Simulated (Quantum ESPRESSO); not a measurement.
# BeSe: valence-band photoemission, part 3 of 7

What would valence photoemission of BeSe look like, and what sets its shape?

Quantum ESPRESSO 7.5; DFT, LDA, plane waves, ultrasoft GBRV pseudopotentials, scalar-relativistic.

So far. Step 2 (The base run: self-consistent run): At this level the gap is 2.37 eV on the k-mesh of the self-consistent run, which can miss the band edges.

The database entry behind the starting cell differs from later determinations by our own check (about 1.3 % short), so it need not match the best structure at ambient conditions.

## 4. Projected DOS and spectra

projwfc.x splits the states by atom and shell, which the spectra need, since each shell has its own cross section.

The input, projwfc.in:

```
&projwfc
  prefix = 'pes'
  outdir = './tmp'
  filpdos = 'pes'
  ngauss = 0
  degauss = 0.00735
  DeltaE = 0.05
  Emin = -23.46
  Emax = 18.54
/
```

Started as:

```
$ OMP_NUM_THREADS=1 mpirun -n 4 projwfc.x -nk 4 -in projwfc.in > projwfc.out
```

The program printed:

```text
[banner, memory and clock lines left out]
Program PROJWFC v.7.5 starts

          URL

     ./tmp/pes.save/

     IMPORTANT: XC functional enforced from input :
     Exchange-correlation= PZ
                           (   1   1   0   0   0   0   0)
     Any further DFT definition will be discarded
     Please, verify this is what you really want

     G-vector sticks info

     Gaussian broadening (read from input): ngauss,degauss=   0    0.007350

     Calling projwave ....

  Problem Sizes
  natomwfc =            9
  nbnd     =           13
  nkstot   =          104
  npwx     =          960
  nkb      =           32

     Atomic states used for projection
     (read from pseudopotential files):

     state #   1: atom   1 (Se ), wfc  1 (l=0 m= 1)
     state #   2: atom   1 (Se ), wfc  2 (l=1 m= 1)
     state #   3: atom   1 (Se ), wfc  2 (l=1 m= 2)
     state #   4: atom   1 (Se ), wfc  2 (l=1 m= 3)
     state #   5: atom   2 (Be ), wfc  1 (l=0 m= 1)
     state #   6: atom   2 (Be ), wfc  2 (l=0 m= 1)
     state #   7: atom   2 (Be ), wfc  3 (l=1 m= 1)
     state #   8: atom   2 (Be ), wfc  3 (l=1 m= 2)
     state #   9: atom   2 (Be ), wfc  3 (l=1 m= 3)

 k =   0.0000000000  0.0000000000  0.0000000000
==== e(   1) =   -92.16270 eV ====
     psi = 0.997*[#   5]+0.001*[#   1]+0.001*[#   6]
    |psi|^2 = 1.000
==== e(   2) =    -8.42767 eV ====
     psi = 0.575*[#   1]+0.420*[#   6]+0.003*[#   5]
    |psi|^2 = 0.998
==== e(   3) =     5.69948 eV ====
     psi = 0.302*[#   2]+0.302*[#   3]+0.302*[#   4]+0.029*[#   7]+0.029*[#   8]
          +0.029*[#   9]
    |psi|^2 = 0.995
==== e(   4) =     5.69948 eV ====
     psi = 0.302*[#   2]+0.302*[#   3]+0.302*[#   4]+0.029*[#   7]+0.029*[#   8]
          +0.029*[#   9]
    |psi|^2 = 0.995
==== e(   5) =     5.69948 eV ====
     psi = 0.302*[#   2]+0.302*[#   3]+0.302*[#   4]+0.029*[#   7]+0.029*[#   8]
          +0.029*[#   9]
    |psi|^2 = 0.995
==== e(   6) =    10.18765 eV ====
     psi = 0.575*[#   6]+0.415*[#   1]
    |psi|^2 = 0.990
==== e(   7) =    10.63934 eV ====
     psi = 0.292*[#   7]+0.292*[#   8]+0.292*[#   9]+0.029*[#   2]+0.029*[#   3]
          +0.029*[#   4]
    |psi|^2 = 0.963
==== e(   8) =    10.63934 eV ====
     psi = 0.292*[#   7]+0.292*[#   8]+0.292*[#   9]+0.029*[#   2]+0.029*[#   3]
          +0.029*[#   4]
    |psi|^2 = 0.963
==== e(   9) =    10.63934 eV ====
     psi = 0.292*[#   7]+0.292*[#   8]+0.292*[#   9]+0.029*[#   2]+0.029*[#   3]
          +0.029*[#   4]
    |psi|^2 = 0.963
==== e(  10) =    17.80811 eV ====
     psi = 0.004*[#   1]
    |psi|^2 = 0.004
==== e(  11) =    18.44759 eV ====

    |psi|^2 = 0.000
==== e(  12) =    18.44759 eV ====

    |psi|^2 = 0.000
==== e(  13) =    20.26657 eV ====
     psi = 0.003*[#   7]+0.003*[#   8]+0.003*[#   9]
    |psi|^2 = 0.010

 k =   0.0505076272  0.0505076272 -0.0505076272
==== e(   1) =   -92.16267 eV ====
     psi = 0.996*[#   5]+0.001*[#   1]
    |psi|^2 = 1.000
==== e(   2) =    -8.37390 eV ====
     psi = 0.569*[#   1]+0.388*[#   6]+0.012*[#   7]+0.012*[#   8]+0.012*[#   9]
          +0.003*[#   5]
    |psi|^2 = 0.998
==== e(   3) =     5.15867 eV ====
     psi = 0.278*[#   2]+0.278*[#   3]+0.278*[#   4]+0.038*[#   6]+0.032*[#   7]
          +0.032*[#   8]+0.032*[#   9]+0.028*[#   1]
    |psi|^2 = 0.995
[...]
psi = 0.297*[#   2]+0.297*[#   3]+0.297*[#   4]+0.034*[#   7]+0.034*[#   8]
          +0.034*[#   9]
[...]
psi = 0.297*[#   2]+0.297*[#   3]+0.297*[#   4]+0.034*[#   7]+0.034*[#   8]
          +0.034*[#   9]
[...]
psi = 0.295*[#   1]+0.272*[#   6]+0.138*[#   7]+0.138*[#   8]+0.138*[#   9]

[...]
psi = 0.286*[#   7]+0.286*[#   8]+0.286*[#   9]+0.034*[#   2]+0.034*[#   3]
          +0.034*[#   4]
[...]
psi = 0.286*[#   7]+0.286*[#   8]+0.286*[#   9]+0.034*[#   2]+0.034*[#   3]
          +0.034*[#   4]
[...]
psi = 0.293*[#   6]+0.140*[#   7]+0.140*[#   8]+0.140*[#   9]+0.099*[#   1]
          +0.051*[#   2]+0.051*[#   3]+0.051*[#   4]
[...]
psi = 0.003*[#   1]
[...]
psi = 0.003*[#   7]+0.003*[#   8]+0.003*[#   9]+0.003*[#   6]+0.001*[#   1]

[...]
k =   0.1010152545  0.1010152545 -0.1010152545
[...]
psi = 0.994*[#   5]+0.001*[#   7]+0.001*[#   8]+0.001*[#   9]
[...]
psi = 0.561*[#   1]+0.314*[#   6]+0.037*[#   7]+0.037*[#   8]+0.037*[#   9]
          +0.003*[#   2]+0.003*[#   3]+0.003*[#   4]+0.003*[#   5]
[...]
+0.035*[#   7]+0.035*[#   8]+0.035*[#   9]
[...]
+0.046*[#   9]
[...]
+0.046*[#   9]
[...]
+0.002*[#   2]+0.002*[#   3]+0.002*[#   4]+0.001*[#   5]
[...]
+0.044*[#   4]
[...]
+0.044*[#   4]
[...]
+0.077*[#   2]+0.077*[#   3]+0.077*[#   4]+0.001*[#   5]
[...]
psi = 0.002*[#   7]+0.002*[#   8]+0.002*[#   9]
[...]
psi = 0.002*[#   7]+0.002*[#   8]+0.002*[#   9]
[...]
psi = 0.003*[#   6]
[...]
k =   0.1515228817  0.1515228817 -0.1515228817
[...]
psi = 0.992*[#   5]+0.002*[#   7]+0.002*[#   8]+0.002*[#   9]
[...]
+0.004*[#   2]+0.004*[#   3]+0.004*[#   4]+0.003*[#   5]
[...]
+0.039*[#   7]+0.039*[#   8]+0.039*[#   9]+0.001*[#   5]
[...]
+0.056*[#   9]
[...]
+0.002*[#   5]+0.002*[#   2]+0.002*[#   3]+0.002*[#   4]
[...]
+0.080*[#   7]+0.080*[#   8]+0.080*[#   9]+0.002*[#   5]
[...]
psi = 0.004*[#   7]+0.004*[#   8]+0.004*[#   9]
[...]
psi = 0.004*[#   7]+0.004*[#   8]+0.004*[#   9]
[...]
k =   0.2020305089  0.2020305089 -0.2020305089
[...]
+0.001*[#   3]+0.001*[#   4]
[...]
+0.004*[#   2]+0.004*[#   3]+0.004*[#   4]+0.002*[#   5]
[...]
+0.044*[#   7]+0.044*[#   8]+0.044*[#   9]+0.002*[#   5]
[...]
+0.002*[#   5]+0.002*[#   2]+0.002*[#   3]+0.002*[#   4]
[...]
+0.081*[#   7]+0.081*[#   8]+0.081*[#   9]+0.003*[#   5]
[...]
+0.004*[#   7]+0.004*[#   8]+0.004*[#   9]
[...]
+0.005*[#   7]+0.005*[#   8]+0.005*[#   9]
[...]
+0.001*[#   3]+0.001*[#   4]
[...]
psi = 0.018*[#   6]+0.004*[#   1]
[...]
k =   0.3030457634  0.2020305089 -0.2020305089
[...]
+0.001*[#   8]+0.001*[#   9]
[...]
k =   0.3535533906  0.2525381361 -0.2525381361
[...]
psi = 0.991*[#   5]+0.002*[#   2]+0.002*[#   3]+0.002*[#   4]
[...]
k =  -0.3030457634 -0.4040610178  0.4040610178
[...]
psi = 0.991*[#   5]+0.002*[#   2]+0.002*[#   3]+0.002*[#   4]
[...]
k =  -0.2525381361 -0.3535533906  0.3535533906
[...]
psi = 0.991*[#   5]+0.002*[#   2]+0.002*[#   3]+0.002*[#   4]
[...]
psi = 0.991*[#   5]+0.002*[#   2]+0.002*[#   3]+0.002*[#   4]
[...]
+0.001*[#   8]+0.001*[#   9]
[...]
+0.001*[#   3]+0.001*[#   4]
[...]
psi = 0.992*[#   5]+0.002*[#   7]+0.002*[#   8]+0.002*[#   9]
[...]
psi = 0.002*[#   7]+0.002*[#   8]+0.002*[#   9]
[...]
psi = 0.003*[#   1]
[...]
psi = 0.005*[#   6]+0.003*[#   1]
[...]
psi = 0.995*[#   5]
[...]
+0.051*[#   9]+0.012*[#   6]
[...]
psi = 0.001*[#   7]+0.001*[#   8]+0.001*[#   9]
[...]
psi = 0.002*[#   6]+0.001*[#   7]+0.001*[#   8]+0.001*[#   9]
[...]
psi = 0.003*[#   1]
[...]
psi = 0.002*[#   6]+0.002*[#   7]+0.002*[#   8]+0.002*[#   9]
[...]
psi = 0.993*[#   5]+0.001*[#   7]+0.001*[#   8]+0.001*[#   9]
[...]
psi = 0.003*[#   1]
[...]
psi = 0.002*[#   7]+0.002*[#   8]+0.002*[#   9]
[...]
psi = 0.992*[#   5]+0.002*[#   7]+0.002*[#   8]+0.002*[#   9]
[...]
psi = 0.003*[#   1]
[...]
psi = 0.003*[#   6]+0.001*[#   1]
[...]
+0.001*[#   3]+0.001*[#   4]
[...]
+0.001*[#   8]+0.001*[#   9]
[...]
+0.001*[#   8]+0.001*[#   9]
[...]
+0.001*[#   3]+0.001*[#   4]
[...]
psi = 0.002*[#   7]+0.002*[#   8]+0.002*[#   9]
[...]
+0.001*[#   3]+0.001*[#   4]
[...]
psi = 0.004*[#   6]+0.002*[#   1]
[...]
+0.001*[#   3]+0.001*[#   4]
[...]
psi = 0.003*[#   1]
[...]
psi = 0.002*[#   7]+0.002*[#   8]+0.002*[#   9]
[...]
+0.002*[#   8]+0.002*[#   9]
[...]
psi = 0.002*[#   7]+0.002*[#   8]+0.002*[#   9]
[...]
psi = 0.003*[#   1]
[...]
psi = 0.002*[#   6]
[...]
+0.001*[#   8]+0.001*[#   9]
[...]
+0.002*[#   8]+0.002*[#   9]
[...]
psi = 0.990*[#   5]+0.003*[#   2]+0.003*[#   3]+0.003*[#   4]
[...]
psi = 0.990*[#   5]+0.002*[#   2]+0.002*[#   3]+0.002*[#   4]
[...]
psi = 0.003*[#   7]+0.003*[#   8]+0.003*[#   9]
[...]
+0.095*[#   9]
[...]
+0.095*[#   9]
[...]
+0.003*[#   5]
[...]
+0.087*[#   4]
[...]
+0.087*[#   4]
[...]
psi = 0.003*[#   1]+0.002*[#   6]
[...]
psi = 0.001*[#   7]+0.001*[#   8]+0.001*[#   9]
[...]
+0.097*[#   9]
[...]
+0.087*[#   4]
[...]
+0.002*[#   4]
[...]
psi = 0.002*[#   6]
[...]
psi = 0.990*[#   5]+0.002*[#   2]+0.002*[#   3]+0.002*[#   4]
[...]
|psi|^2 = 
[... cut ...]
[...]
psi = 0.004*[#   1]+0.001*[#   2]+0.001*[#   3]+0.001*[#   4]
[...]
psi = 0.002*[#   6]
[...]
k =   0.3535533906  0.1515228817 -0.0505076272
[...]
k =   0.4040610178  0.2020305089 -0.1010152545
[...]
k =  -0.2525381361 -0.4545686450  0.5555838995
[...]
psi = 0.990*[#   5]+0.002*[#   2]+0.002*[#   3]+0.002*[#   4]
[...]
+0.087*[#   9]+0.007*[#   6]
[...]
k =  -0.2020305089 -0.4040610178  0.5050762723
[...]
psi = 0.991*[#   5]+0.003*[#   2]+0.003*[#   3]+0.003*[#   4]
[...]
+0.089*[#   9]+0.003*[#   6]
[...]
+0.007*[#   4]+0.004*[#   6]
[...]
k =  -0.1515228817 -0.3535533906  0.4545686450
[...]
psi = 0.990*[#   5]+0.003*[#   2]+0.003*[#   3]+0.003*[#   4]
[...]
+0.086*[#   9]+0.005*[#   6]
[...]
k =  -0.1010152545 -0.3030457634  0.4040610178
[...]
psi = 0.990*[#   5]+0.002*[#   2]+0.002*[#   3]+0.002*[#   4]
[...]
+0.003*[#   2]+0.003*[#   3]+0.003*[#   4]+0.001*[#   5]
[...]
+0.065*[#   8]+0.065*[#   9]+0.037*[#   1]+0.002*[#   5]
[...]
+0.071*[#   3]+0.071*[#   4]+0.047*[#   1]+0.001*[#   5]
[...]
+0.056*[#   3]+0.056*[#   4]+0.037*[#   1]+0.003*[#   5]
[...]
+0.022*[#   4]+0.021*[#   6]+0.012*[#   1]
[...]
+0.019*[#   4]+0.008*[#   6]+0.002*[#   1]
[...]
k =  -0.0505076272 -0.2525381361  0.3535533906
[...]
+0.001*[#   8]+0.001*[#   9]
[...]
+0.005*[#   2]+0.005*[#   3]+0.005*[#   4]+0.002*[#   5]
[...]
+0.057*[#   7]+0.057*[#   8]+0.057*[#   9]+0.002*[#   5]
[...]
+0.062*[#   8]+0.062*[#   9]+0.008*[#   1]
[...]
+0.071*[#   9]+0.008*[#   6]+0.002*[#   1]
[...]
+0.006*[#   2]+0.006*[#   3]+0.006*[#   4]
[...]
psi = 0.158*[#   7]+0.158*[#   8]+0.158*[#   9]+0.151*[#   6]+0.078*[#   2]
          +0.078*[#   3]+0.078*[#   4]+0.002*[#   1]+0.001*[#   5]
    |psi|^2 = 0.864
==== e(   8) =    13.04460 eV ====
     psi = 0.151*[#   7]+0.151*[#   8]+0.151*[#   9]+0.082*[#   6]+0.074*[#   1]
          +0.065*[#   2]+0.065*[#   3]+0.065*[#   4]
    |psi|^2 = 0.805
==== e(   9) =    13.63696 eV ====
     psi = 0.231*[#   6]+0.072*[#   7]+0.072*[#   8]+0.072*[#   9]+0.067*[#   2]
          +0.067*[#   3]+0.067*[#   4]+0.024*[#   1]+0.003*[#   5]
    |psi|^2 = 0.676
==== e(  10) =    16.56016 eV ====
     psi = 0.060*[#   6]+0.019*[#   2]+0.019*[#   3]+0.019*[#   4]+0.017*[#   7]
          +0.017*[#   8]+0.017*[#   9]+0.015*[#   1]
    |psi|^2 = 0.182
==== e(  11) =    18.72693 eV ====
     psi = 0.040*[#   6]+0.028*[#   7]+0.028*[#   8]+0.028*[#   9]+0.012*[#   2]
          +0.012*[#   3]+0.012*[#   4]
    |psi|^2 = 0.161
==== e(  12) =    20.39722 eV ====
     psi = 0.024*[#   7]+0.024*[#   8]+0.024*[#   9]+0.024*[#   2]+0.024*[#   3]
          +0.024*[#   4]+0.019*[#   1]+0.013*[#   6]
    |psi|^2 = 0.175
==== e(  13) =    22.12670 eV ====
     psi = 0.007*[#   6]+0.006*[#   7]+0.006*[#   8]+0.006*[#   9]+0.003*[#   2]
          +0.003*[#   3]+0.003*[#   4]
    |psi|^2 = 0.031

 k =  -0.0000000000 -0.2020305089  0.3030457634
==== e(   1) =   -92.16241 eV ====
     psi = 0.990*[#   5]+0.002*[#   7]+0.002*[#   8]+0.002*[#   9]+0.001*[#   2]
          +0.001*[#   3]+0.001*[#   4]
    |psi|^2 = 1.000
==== e(   2) =    -7.59051 eV ====
     psi = 0.585*[#
```

It took 0.97 s on 4 MPI ranks of Arm Neoverse V2, shared host.

This step gave:

```
zero of energy                                 : valence-band maximum
gap from the DOS mesh                          : 2.373 eV
share of occupied states in no projected shell : 0.0028 of the occupied states in the window
```

The DOS has structure finer than the step of the table below, so its rows give means over 2 eV, whole bins alone (the curve runs from -15.8 to 12.8 eV). Peaks (eV: height): total -12.3: 2.27, -5.0: 2.17, 4.6: 1.95, 5.9: 2.12; Se 4p -5.0: 1.44, -2.7: 1.27, -2.2: 1.19, -1.4: 1.11; Be 2p 4.6: 0.921, 5.4: 0.713, 5.9: 0.995, 6.8: 0.726; Se 4s -12.3: 1.66, 4.7: 0.305; Be 2s -5.0: 0.402, 4.7: 0.364, 5.0: 0.296, 6.3: 0.311.

DOS against E, zero at the valence-band maximum; means over each step; values in states/eV/cell:

```
E (eV)   total    Se 4p   Be 2p    Se 4s    Be 2s
   -14   0.250  0.00339  0.0525    0.146   0.0475
   -12   0.750  0.00464   0.185    0.521   0.0379
   -10       0        0       0        0        0
    -8       0        0       0        0        0
    -6   0.374    0.240  0.0625  0.00517   0.0642
    -4    1.02    0.683   0.180   0.0284    0.125
    -2    1.38    0.995   0.325   0.0113   0.0428
     0   0.226    0.186  0.0372   7.1e-4  0.00200
     2  0.0351   8.5e-4  0.0231  0.00712   7.6e-4
     4   0.760   0.0551   0.401    0.105    0.104
     6    1.42    0.230   0.653   0.0708    0.183
     8    1.05    0.206   0.386   0.0500    0.158
    10   0.952    0.156   0.284   0.0237   0.0946
```

Sums over each group's atoms; a table of it gives point samples, which can step over narrow peaks. DOS of the group against E, zero at the valence-band maximum; values in states/eV:

```
E (eV)  Se1: Se 4p  Be2: Be 2p  Se1: Se 4s  Be2: Be 2s
   -15           0           0           0           0
   -14     0.00132      0.0167      0.0895      0.0515
   -13      0.0116       0.222       0.560       0.103
   -12      4.6e-4      0.0861       0.259     0.00293
   -11           0           0           0           0
   -10           0           0           0           0
    -9           0           0           0           0
    -8           0           0           0           0
    -7           0           0           0           0
    -6      0.0824      0.0264      5.5e-4      0.0227
    -5        1.24       0.244      0.0358       0.346
    -4       0.566       0.172      0.0210      0.0781
    -3       0.789       0.279      0.0220      0.0682
    -2        1.05       0.345      0.0127      0.0461
    -1       0.720       0.182     0.00339      0.0111
     0      0.0674     0.00854      1.2e-5      2.6e-5
     1           0           0           0           0
     2           0      7.1e-6      2.3e-6           0
     3     0.00618       0.101      0.0302     0.00571
     4      0.0469       0.330      0.0739      0.0483
     5       0.134       0.697       0.171       0.252
     6       0.317       0.851      0.0662       0.217
     7       0.198       0.473      0.0431      0.0931
     8       0.247       0.464      0.0586       0.191
     9       0.228       0.399      0.0388       0.152
    10       0.140       0.241      0.0185      0.0826
    11       0.103       0.189      0.0151      0.0642
    12      0.0726       0.118      0.0123      0.0696
```

This run's widths, added to any smearing of the DOS itself: Gaussian 0.3 eV, Lorentzian 0.2 eV. The intensity by binding energy, zero at the valence-band maximum; values in % of the maximum within 13 eV:

```csv
binding energy (eV),21.2 eV,60 eV,600 eV,1486.7 eV,9251.7 eV
-1.0,1.47,0.449,0.979,0.791,0.229
-0.5,2.65,0.745,1.76,1.42,0.396
0.0,11.2,2.65,7.45,6.00,1.59
0.5,36.6,8.73,24.1,19.4,5.14
1.0,66.7,16.8,43.6,35.0,9.29
1.5,91.1,24.5,59.1,47.6,12.7
2.0,97.5,28.7,63.1,50.7,13.8
2.5,97.1,30.7,62.6,50.3,13.8
3.0,83.2,29.6,54.1,43.5,12.5
3.5,65.0,26.2,42.7,34.3,10.1
4.0,57.0,24.6,38.1,30.7,9.50
4.5,55.2,28.8,37.7,30.3,9.83
5.0,97.7,53.4,64.0,50.8,15.0
5.5,43.4,23.1,27.8,22.0,6.27
6.0,13.1,6.99,8.39,6.64,1.89
6.5,2.85,1.52,1.94,1.56,0.518
7.0,1.52,0.849,1.11,0.907,0.346
7.5,1.01,0.619,0.804,0.670,0.295
8.0,0.741,0.520,0.660,0.562,0.287
8.5,0.571,0.487,0.596,0.520,0.307
9.0,0.457,0.503,0.588,0.527,0.357
9.5,0.376,0.572,0.638,0.588,0.447
10.0,0.316,0.720,0.771,0.728,0.609
10.5,0.269,1.03,1.06,1.02,0.922
11.0,0.233,1.74,1.76,1.73,1.64
11.5,-,4.14,4.20,4.17,4.10
12.0,-,32.9,34.4,34.4,34.5
12.5,-,99.1,98.3,98.1,98.0
13.0,-,58.7,52.1,51.6,51.2
13.5,-,33.1,25.8,25.3,24.9
14.0,-,14.6,10.2,9.90,9.69
14.5,-,2.47,1.97,1.92,1.86
15.0,-,1.08,0.940,0.916,0.873
15.5,-,0.663,0.603,0.585,0.548
```

Maxima picked by a test of local sharpness, so broad peaks and shoulders can be missing; peaks within 0.45 eV of a curve's cut are left out. Valence peaks, by row:

```
photon energy (eV)  binding energy (eV)  height (% of the maximum within 13 eV)  main shell  its share (%)
              21.2                4.959                                     100       Se 4p          87.91
              21.2                2.659                                   99.22       Se 4p          91.25
              21.2                2.159                                    99.7       Se 4p          92.13
                60                12.46                                     100       Se 4s          83.57
                60                4.959                                   54.75       Be 2s          59.69
                60                2.659                                   32.26       Se 4p          51.85
               600                12.41                                     100       Se 4s          98.63
               600                4.909                                   65.75       Se 4p          91.18
               600                2.659                                   63.88       Se 4p           96.8
               600                2.159                                    64.5       Se 4p          97.25
              1487                12.41                                     100       Se 4s          99.25
              1487                4.909                                   52.22       Se 4p          92.36
              1487                2.659                                   51.31       Se 4p          96.94
              1487                2.159                                   51.87       Se 4p          97.28
              9252                12.41                                     100       Se 4s          99.84
              9252                4.909                                   15.56       Se 4p          79.61
              9252                2.659                                   14.14       Se 4p          90.36
              9252                2.159                                   14.21       Se 4p          91.18
```

Shapes are the site's partial DOS without matrix elements, which overweights lines from ligand s bands. Intensity against emission energy less the core level's binding energy, zero at the valence-band maximum; read off at these points; values in % of the unpolarised maximum:

| emission energy less the core level's binding energy (eV) | Se K-beta valence | Se L3-N1 |
| --- | --- | --- |
| -15.0 | 1.96 | 7.38 |
| -14.0 | 2.52 | 25.9 |
| -13.0 | 3.21 | 78.1 |
| -12.5 | 3.46 | 99.7 |
| -12.0 | 3.67 | 64.5 |
| -11.0 | 4.36 | 13.2 |
| -10.0 | 5.68 | 5.10 |
| -9.0 | 7.95 | 2.73 |
| -8.0 | 12.2 | 1.78 |
| -7.0 | 21.1 | 1.41 |
| -6.0 | 41.6 | 1.74 |
| -5.0 | 69.6 | 3.98 |
| -4.0 | 82.9 | 4.03 |
| -3.0 | 96.0 | 3.09 |
| -2.4 | 100.0 | 2.46 |
| -2.0 | 98.2 | 2.06 |
| -1.0 | 76.1 | 1.11 |
| 0.0 | 42.7 | 0.525 |
| 1.0 | 21.7 | 0.328 |

Sums over each group's atoms; left-over states aren't shared out by site. Site centres, by row:

| group | element | shell | occupied states | centre of occupied part (eV) | centre up to the window's top (eV) |
| --- | --- | --- | --- | --- | --- |
| Se1 | Se | 4s | 1.426 | -12.12 | -7.153 |
| Se1 | Se | 4p | 4.225 | -2.966 | -0.2225 |
| Be2 | Be | 2s | 0.6378 | -6.564 | 2.532 |
| Be2 | Be | 2p | 1.685 | -5.634 | 3.039 |

Window up to 12.8 eV. Shell moments, by row:

```
element  shell  occupied states an atom  centre of occupied part (eV)  rms width of occupied part (eV)  centre up to the window's top (eV)  rms width up to the window's top (eV)
     Se     4s                    1.426                        -12.12                            2.253                              -7.153                                  8.428
     Se     4p                    4.225                        -2.966                            1.612                             -0.2225                                  5.029
     Be     2s                   0.6378                        -6.564                            4.107                               2.532                                  7.325
     Be     2p                    1.685                        -5.634                            4.573                               3.039                                  6.638
```

Shapes are the site's partial DOS without matrix elements, which overweights lines from ligand s bands. Emission peaks, by row:

| line | energy (eV) | height (%) |
| --- | --- | --- |
| Se K-beta valence | -2.359 | 100 |
| Se L3-N1 | -12.51 | 100 |

[end of part 3 of 7]

[Logs are printed without paths, hosts, clocks, repeated set-up lines and the standing remarks that a program may print on its own settings, such as how far it seeks lower states.]

[Hosts, paths, dates, database ids (printed as entryN), source tags and the programs' standing remarks are cut or masked in the printed files.]

[Maps of the electrostatic potential energy from the unnamed code leave out the sawtooth potential of an applied field or a dipole correction, so their vacuum need not be flat; work functions include it.]

[Peak lists hold at most the 14 tallest peaks of each spectrum; further lines can be left out.]
